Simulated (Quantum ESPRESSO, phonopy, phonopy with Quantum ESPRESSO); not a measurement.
Records of electronic-structure calculations.

### CaF2 (Fm-3m): a volume series of phonon spectra

The structure is cubic, space group Fm-3m (No. 225). The conventional cell has a = 5.326 Å, b = 5.326 Å, c = 5.326 Å, α = 90.00°, β = 90.00°, γ = 90.00°. Nearest to Ca lie 8 F at 2.31 Å. Nearest to F lie 4 Ca at 2.31 Å. Farther neighbours and most contacts between anions are not listed.

```
Ca F
1.0
     0.00000    2.66303    2.66303
     2.66303    0.00000    2.66303
     2.66303    2.66303    0.00000
Ca F
1 2
Cartesian
  0.0000 0.0000 0.0000
  1.3315 1.3315 1.3315
  3.9946 3.9946 3.9946
```

- method: DFT LDA, scalar-relativistic, plane waves, GBRV ultrasoft pseudopotentials
- program: Quantum ESPRESSO 7.5, phonopy with Quantum ESPRESSO 4.10.0 / 7.5 and phonopy 4.10.0
- settings of one run: cutoff 45 Ry, 6×6×6 k-mesh, fixed occupations, 2×2×2 supercell, supercell k mesh 3×3×3, displacement 0.02 Å
- volume expansion coefficient at 300 K: 56.27 1e-6/K
- isothermal bulk modulus at 300 K: 90.71 GPa
- C_P at 300 K: 22.43 J/mol-atom/K
- Grüneisen parameter at 300 K: 1.816
- mean mode Grüneisen parameter at 300 K: 1.73

Near room temperature CaF2 expands by 56.3 × 10⁻⁶/K in volume by LDA, with C_P = 22.4 J/(mol K) per mole of atoms and B_T = 90.7 GPa. The q-mesh is coarse, and the expansion can converge slowly with it.

Measured cost of this study's runs, whether or not they are used above (LDA, CaF2, cutoff 45 Ry), on shared hosts:

| program | run | atoms | k-mesh | supercell | hardware | runs | wall time |
| --- | --- | --- | --- | --- | --- | --- | --- |
| Quantum ESPRESSO's pw.x | SCF | 3 | 6×6×6 | – | 8 MPI ranks of Arm Neoverse V2 | 1 | 1.4 s |
| Quantum ESPRESSO's pw.x | cell relaxation | 3 | 4×4×4 | – | 8 MPI ranks of Arm Neoverse V2 | 1 | 4 s |
| Quantum ESPRESSO's pw.x | SCF | 3 | 4×4×4 | – | 8 MPI ranks of Arm Neoverse V2 | 6 | 1.4 s each |
| Quantum ESPRESSO's ph.x | phonons by linear response | 3 | 4×4×4 | – | 8 MPI ranks of Arm Neoverse V2 | 6 | 16 to 18 s each |
| Quantum ESPRESSO's pw.x | SCF | 24 in the unit cell | 3×3×3 | 2×2×2 | 4 MPI ranks of Arm Neoverse V2 | 7 | 77 s to 1.9 min each |

Each time is that of one step. Some steps read the files of earlier runs, which need not all be listed here.

[Logs are printed without paths, hosts, clocks, repeated set-up lines and the standing remarks that a program may print on its own settings, such as how far it seeks lower states.]

[Hosts, paths, dates, database ids (printed as entryN), source tags and the programs' standing remarks are cut or masked in the printed files.]

[A step with changed settings may run another functional than the one named; its input shows which.]
